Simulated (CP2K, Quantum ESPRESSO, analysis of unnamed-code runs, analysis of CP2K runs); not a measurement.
# LiF (Fm-3m):Al_Li, a ladder of methods on one cell (CP2K), part 3 of 3

Question: at which Fermi levels does Al_Li in LiF (Fm-3m) change its charge, and how much of the answer depends on the basis and the functional? The model is a cell of 64 host atoms with 1 Li taken out and 1 Al put in.

CP2K 2026.2; CP2K Gaussian and plane waves DFT, PBEsol, SR-DZVP basis, GTH potentials; charged supercells in a uniform background, point-charge correction with alignment at far sites; energies and band edges count from a defect-free reference that was run again at each level.

So far. Step 3 (Relaxing each charge state): Against the host's sites the lattice moves most at charge 0 (0.21 Å); the smallest move among the states is 0.13 Å. Step 4 (Corrections and levels): So at this level: (+2/+1) at 7.05 eV (7.97 without the correction) and (+1/0) at 5.99 eV (6.40 without the correction), in a gap of 8.50 eV. Charge +1 is not the lowest at any Fermi level, so the levels next to it are not crossed: the charge changes at (+2/0), 6.52 eV.

## Step 5: CP2K, HSE06, UZH-DZVP, ADMM, Γ

Level of this step: CP2K Gaussian and plane waves DFT, HSE06, UZH-DZVP basis, GTH potentials, ADMM dz; single point of a defect supercell at fixed charge in a uniform background (CP2K).

PBEsol makes the gap too small and spreads bound carriers. HSE06 mixes in exact exchange, which the auxiliary density matrix method (ADMM) makes affordable here, with the basis and potentials made for hybrids (UZH-DZVP); a short PBE run supplies the starting orbitals and screens the integrals. The structures are kept, so only the electrons respond.

Input file defect.inp:

```
&GLOBAL
  PROJECT defect
  RUN_TYPE ENERGY
  PRINT_LEVEL LOW
&END GLOBAL
&FORCE_EVAL
  METHOD QS
  &DFT
    BASIS_SET_FILE_NAME BASIS_MOLOPT_UZH
    BASIS_SET_FILE_NAME BASIS_ADMM_UZH
    POTENTIAL_FILE_NAME POTENTIAL_UZH
    CHARGE 2
    &AUXILIARY_DENSITY_MATRIX_METHOD
      ADMM_TYPE ADMM2
      EXCH_CORRECTION_FUNC PBEX
    &END AUXILIARY_DENSITY_MATRIX_METHOD
    WFN_RESTART_FILE_NAME start-RESTART.wfn
    &MGRID
      CUTOFF 500
      REL_CUTOFF 45
      NGRIDS 5
    &END MGRID
    &QS
      METHOD GPW
      MIN_PAIR_LIST_RADIUS -1
      EPS_DEFAULT 1.0E-10
    &END QS
    &SCF
      SCF_GUESS RESTART
      EPS_SCF 1.0E-6
      MAX_SCF 16
      &OT ON
        MINIMIZER DIIS
        PRECONDITIONER FULL_SINGLE_INVERSE
        ENERGY_GAP 0.001
      &END OT
      &OUTER_SCF ON
        EPS_SCF 1.0E-6
        MAX_SCF 12
      &END OUTER_SCF
    &END SCF
    &XC
      &XC_FUNCTIONAL
        &HYB_GGA_XC_HSE06
        &END HYB_GGA_XC_HSE06
      &END XC_FUNCTIONAL
      &HF
        FRACTION 0.25
        &SCREENING
          EPS_SCHWARZ 1.0E-6
          SCREEN_ON_INITIAL_P T
        &END SCREENING
        &MEMORY
          MAX_MEMORY 1265
        &END MEMORY
        &INTERACTION_POTENTIAL
          POTENTIAL_TYPE SHORTRANGE
          OMEGA 0.11
        &END INTERACTION_POTENTIAL
      &END HF
    &END XC
    &PRINT
      &MULLIKEN ON
        &EACH
          QS_SCF 0
          GEO_OPT 0
          CELL_OPT 0
          MD 0
        &END EACH
        ADD_LAST NUMERIC
      &END MULLIKEN
      &MO_CUBES ON
        NHOMO 8
        NLUMO 5
        WRITE_CUBE F
        &EACH
          QS_SCF 0
          GEO_OPT 0
          CELL_OPT 0
          MD 0
        &END EACH
        ADD_LAST NUMERIC
      &END MO_CUBES
      &E_DENSITY_CUBE ON
        STRIDE 2 2 2
        &EACH
          QS_SCF 0
          GEO_OPT 0
          CELL_OPT 0
          MD 0
        &END EACH
        ADD_LAST NUMERIC
      &END E_DENSITY_CUBE
      &V_HARTREE_CUBE ON
        STRIDE 2 2 2
        &EACH
          QS_SCF 0
          GEO_OPT 0
          CELL_OPT 0
          MD 0
        &END EACH
        ADD_LAST NUMERIC
      &END V_HARTREE_CUBE
    &END PRINT
  &END DFT
  &SUBSYS
    &CELL
      A 8.1668544000 0.0000000000 0.0000000000
      B 0.0000000000 8.1668544000 0.0000000000
      C 0.0000000000 0.0000000000 8.1668544000
      PERIODIC XYZ
    &END CELL
    &COORD
      Li  -0.0017010000 -0.0016930000 0.0009520000
      Li  -0.0001330000 2.0077290000 2.0151330000
[... 28 atom lines left out ...]
      F   2.2460650000 4.0830340000 4.0832190000
[... 14 atom lines left out ...]
      F   4.0833110000 2.2467340000 4.0830920000
[... 6 atom lines left out ...]
      F   4.0830050000 4.0837940000 2.2456590000
[... 3 atom lines left out ...]
      Al  4.0833330000 4.0832070000 4.0841090000
[... 3 atom lines left out ...]
      F   4.0828570000 4.0832230000 5.9201760000
[... 1 atom line left out ...]
      F   5.9202990000 4.0831460000 4.0833380000
      F   6.1214470000 6.1216540000 6.1216820000
    &END COORD
    &KIND Li
      BASIS_SET DZVP-MOLOPT-PBE0-GTH-q3
      POTENTIAL GTH-PBE0-q3
      BASIS_SET AUX_FIT admm-dz-q3
    &END KIND
    &KIND F
      BASIS_SET DZVP-MOLOPT-PBE0-GTH-q7
      POTENTIAL GTH-PBE0-q7
      BASIS_SET AUX_FIT admm-dz-q7
    &END KIND
    &KIND Al
      BASIS_SET DZVP-MOLOPT-PBE0-GTH-q3
      POTENTIAL GTH-PBE0-q3
      BASIS_SET AUX_FIT admm-dz-q3
    &END KIND
    &PRINT
      &ATOMIC_COORDINATES ON
      &END ATOMIC_COORDINATES
      &CELL ON
      &END CELL
    &END PRINT
  &END SUBSYS
  &PRINT
    &FORCES ON
    &END FORCES
  &END PRINT
&END FORCE_EVAL
```

Input file start.inp:

```
&GLOBAL
  PROJECT start
  RUN_TYPE ENERGY
  PRINT_LEVEL LOW
&END GLOBAL
&FORCE_EVAL
  METHOD QS
  &DFT
    BASIS_SET_FILE_NAME BASIS_MOLOPT_UZH
    BASIS_SET_FILE_NAME BASIS_ADMM_UZH
    POTENTIAL_FILE_NAME POTENTIAL_UZH
    CHARGE 2
    &MGRID
      CUTOFF 500
      REL_CUTOFF 45
      NGRIDS 5
    &END MGRID
    &QS
      METHOD GPW
      EPS_DEFAULT 1.0E-10
    &END QS
    &SCF
      SCF_GUESS ATOMIC
      EPS_SCF 1.0E-4
      MAX_SCF 16
      &OT ON
        MINIMIZER DIIS
        PRECONDITIONER FULL_ALL
        ENERGY_GAP 0.001
      &END OT
      &OUTER_SCF ON
        EPS_SCF 1.0E-4
        MAX_SCF 12
      &END OUTER_SCF
    &END SCF
    &XC
      &XC_FUNCTIONAL PBE
      &END XC_FUNCTIONAL
    &END XC
    &PRINT
      &MULLIKEN ON
        &EACH
          QS_SCF 0
          GEO_OPT 0
          CELL_OPT 0
          MD 0
        &END EACH
        ADD_LAST NUMERIC
      &END MULLIKEN
      &MO_CUBES ON
        NHOMO 8
        NLUMO 5
        WRITE_CUBE F
        &EACH
          QS_SCF 0
          GEO_OPT 0
          CELL_OPT 0
          MD 0
        &END EACH
        ADD_LAST NUMERIC
      &END MO_CUBES
    &END PRINT
  &END DFT
  &SUBSYS
    &CELL
      A 8.1668544000 0.0000000000 0.0000000000
      B 0.0000000000 8.1668544000 0.0000000000
      C 0.0000000000 0.0000000000 8.1668544000
      PERIODIC XYZ
    &END CELL
    &COORD
      Li  -0.0017010000 -0.0016930000 0.0009520000
      Li  -0.0001330000 2.0077290000 2.0151330000
[... 28 atom lines left out ...]
      F   2.2460650000 4.0830340000 4.0832190000
[... 14 atom lines left out ...]
      F   4.0833110000 2.2467340000 4.0830920000
[... 6 atom lines left out ...]
      F   4.0830050000 4.0837940000 2.2456590000
[... 3 atom lines left out ...]
      Al  4.0833330000 4.0832070000 4.0841090000
[... 3 atom lines left out ...]
      F   4.0828570000 4.0832230000 5.9201760000
[... 1 atom line left out ...]
      F   5.9202990000 4.0831460000 4.0833380000
      F   6.1214470000 6.1216540000 6.1216820000
    &END COORD
    &KIND Li
      BASIS_SET DZVP-MOLOPT-PBE0-GTH-q3
      POTENTIAL GTH-PBE0-q3
    &END KIND
    &KIND F
      BASIS_SET DZVP-MOLOPT-PBE0-GTH-q7
      POTENTIAL GTH-PBE0-q7
    &END KIND
    &KIND Al
      BASIS_SET DZVP-MOLOPT-PBE0-GTH-q3
      POTENTIAL GTH-PBE0-q3
    &END KIND
    &PRINT
      &ATOMIC_COORDINATES ON
      &END ATOMIC_COORDINATES
      &CELL ON
      &END CELL
    &END PRINT
  &END SUBSYS
  &PRINT
    &FORCES ON
    &END FORCES
  &END PRINT
&END FORCE_EVAL
```

Started as:

```sh
> OMP_NUM_THREADS=1 cp2k.psmp -i start.inp -o start.out
> OMP_NUM_THREADS=1 cp2k.psmp -i defect.inp -o defect.out
```

Numbers of over 12 decimals in the logs are rounded to 6 here.

The program printed:

```text
CP2K| version string:                                       CP2K version 2026.2
 CP2K| Input file name                                                defect.inp

[...]
GLOBAL| Basis set file name                                    BASIS_MOLOPT_UZH
 GLOBAL| Potential file name                                       POTENTIAL_UZH
[...]
GLOBAL| Project name                                                     defect
 GLOBAL| Run type                                                         ENERGY
[...]
GLOBAL| Total number of message passing processes                             1
 GLOBAL| Number of threads for this process                                    1
[...]
CELL| Volume [angstrom^3]:                                           544.708859
 CELL| Vector a [angstrom]:       8.167     0.000     0.000   |a| =     8.166854
 CELL| Vector b [angstrom]:       0.000     8.167     0.000   |b| =     8.166854
 CELL| Vector c [angstrom]:       0.000     0.000     8.167   |c| =     8.166854
 CELL| Angle (b,c), alpha [degree]:                                    90.000000
 CELL| Angle (a,c), beta  [degree]:                                    90.000000
 CELL| Angle (a,b), gamma [degree]:                                    90.000000
 CELL| Numerically orthorhombic:                                             YES
 CELL| Periodicity                                                           XYZ

[...]
TOTAL NUMBERS AND MAXIMUM NUMBERS

  Total number of            - Atomic kinds:                                   3
                             - Atoms:                                         64
                             - Shell sets:                                    64
[...]
Total energy:                                             -1013.334777

  outer SCF iter =    1 RMS gradient =   0.71E-06 energy =      -1013.3347774342
  outer SCF loop converged in   1 iterations or    9 steps

 The electron density is written in Cube    file format to the file:

 defect-ELECTRON_DENSITY-1_0.cube

 !-----------------------------------------------------------------------------!
                     Mulliken Population Analysis

 #  Atom  Element  Kind  Atomic population                           Net charge
       1     Li       1          2.261619                              0.738381
       2     Li       1          2.273736                              0.726264
       3     Li       1          2.274614                              0.725386
[...]
63     F        2          7.679882                             -0.679882
      64     F        2          7.762286                             -0.762286
 # Total charge                            318.000000                  2.000000

 !-----------------------------------------------------------------------------!

  Eigenvalues of the occupied subspace spin            1
 ---------------------------------------------
      -1.66896419     -1.66883951     -1.66599918     -1.66267248
      -1.66223287     -1.66218407     -1.66216183     -1.66209251
      -1.66198533     -1.66189779     -1.66184807     -1.66181302
[...]
-0.07450346     -0.07445265     -0.07417360     -0.07398108
      -0.06991472     -0.06988609     -0.06983076
 Fermi Energy [eV] :   -1.900192

  Using OT eigensolver for additional unoccupied orbitals spin            1
  Lowest Eigenvalues of the unoccupied subspace spin            1
 -----------------------------------------------------
 OT| Eigensolver reached convergence in 99 iterations
       0.30587102      0.38435929      0.39256237      0.39260039
       0.39330833

 HOMO - LUMO gap [eV] :   10.223365

 ENERGY| Total FORCE_EVAL ( QS ) energy [hartree]          -1013.334777
```

By state, in eV; the first energy still holds the atoms taken out or put in:

```
charge  moment (μB)  energy over the host, electrons at the valence top  point-charge term  potential shift at far sites  its spread  correction
     0            0                                             152.884              0.000                             -           -       0.000
    +1            1                                             145.022              0.266                         0.136       0.071       0.401
    +2            0                                             135.232              1.063                         0.145       0.111       1.354
```

Against the first level the gap goes from 8.50 to 10.68 eV, and the level that moves most, (+2/+1), from 7.05 to 8.84 eV; counted from the conduction bottom it moves by 0.39 eV, so it follows the conduction band more closely, by this count alone (no common zero is set between the two levels of method). Charge +1 is not the lowest at any Fermi level, so the levels next to it are not crossed: the charge changes at (+2/0), 8.15 eV.

## Step 6: Side by side

Gap and levels in eV, each above its own valence top:

```
               level of method    gap  (+2/+1)  (+1/0)           runs
      CP2K, PBEsol, SR-DZVP, Γ   8.50     7.05    5.99    relaxations
CP2K, HSE06, UZH-DZVP, ADMM, Γ  10.68     8.84    7.46  single points
```

## Step 7: Results

| Item | Value |
| --- | --- |
| gap of the host (CP2K, PBEsol) | 8.50 eV |
| gap with HSE06 | 10.68 eV |
| level (plus 2/0), CP2K, PBEsol, SR-DZVP, Γ | 6.52 eV above the valence top |
| level (plus 2/0), CP2K, HSE06, UZH-DZVP, ADMM, Γ | 8.15 eV above the valence top |

What this shows: At the level trusted most (CP2K, HSE06, UZH-DZVP, ADMM, Γ) the charge changes at 8.15 eV (+2/0) above the valence top, in a gap of 10.68 eV. HSE06, with its own basis and potentials, opens the gap by 2.18 eV, and the levels move by 1.47 to 1.79 eV against the valence top (levels between neighbouring charges, crossed or not); a relaxation under the hybrid, not done here, would move them further. CP2K warns that the screened exchange reaches further than half the cell and that total energies may suffer; neither this nor the small auxiliary basis was tested against a larger cell or plane waves, so the hybrid's gap and levels are rough. The formation energy turns negative for some Fermi levels (Li-rich), which would push the Fermi level away from there. Only the charges 0, +1 and +2 were placed; others may be stable too. Compounds of Al with the host's elements are not counted; they lower the chemical potential of the dopant and raise these formation energies. With its standard share of exact exchange, a screened hybrid still makes the gap of so wide-gap an insulator too small, which bears on the distance of the levels from both edges. Limits: sampling at the zone centre alone can move energies of charged and open-shell states by tenths of an eV or more in cells of this size; the images are only 8.2 Å apart; where a gas molecule sets a chemical potential or the host's formation energy, its binding is uncorrected.

[Logs are printed without paths, hosts, clocks, repeated set-up lines and the standing remarks that a program may print on its own settings, such as how far it seeks lower states.]

[Hosts, paths, dates, database ids (printed as entryN), source tags and the programs' standing remarks are cut or masked in the printed files.]

[For some hosts the program warned that the k-mesh of the response run may be too coarse for force constants and the static dielectric constant; such warnings are not shown here.]

[Charge tables in the logs are Mulliken or Hirshfeld populations, whose sizes and signs can differ; where basis functions stand at a vacancy, SIESTA counts their charge against the missing atom's valence.]

[In relaxation paths of CP2K, step 0 can be the structure after the first move, since the trajectory file begins there, and the last row can be the final structure solved once more.]

[This study's Quantum ESPRESSO runs used version 7.5.]
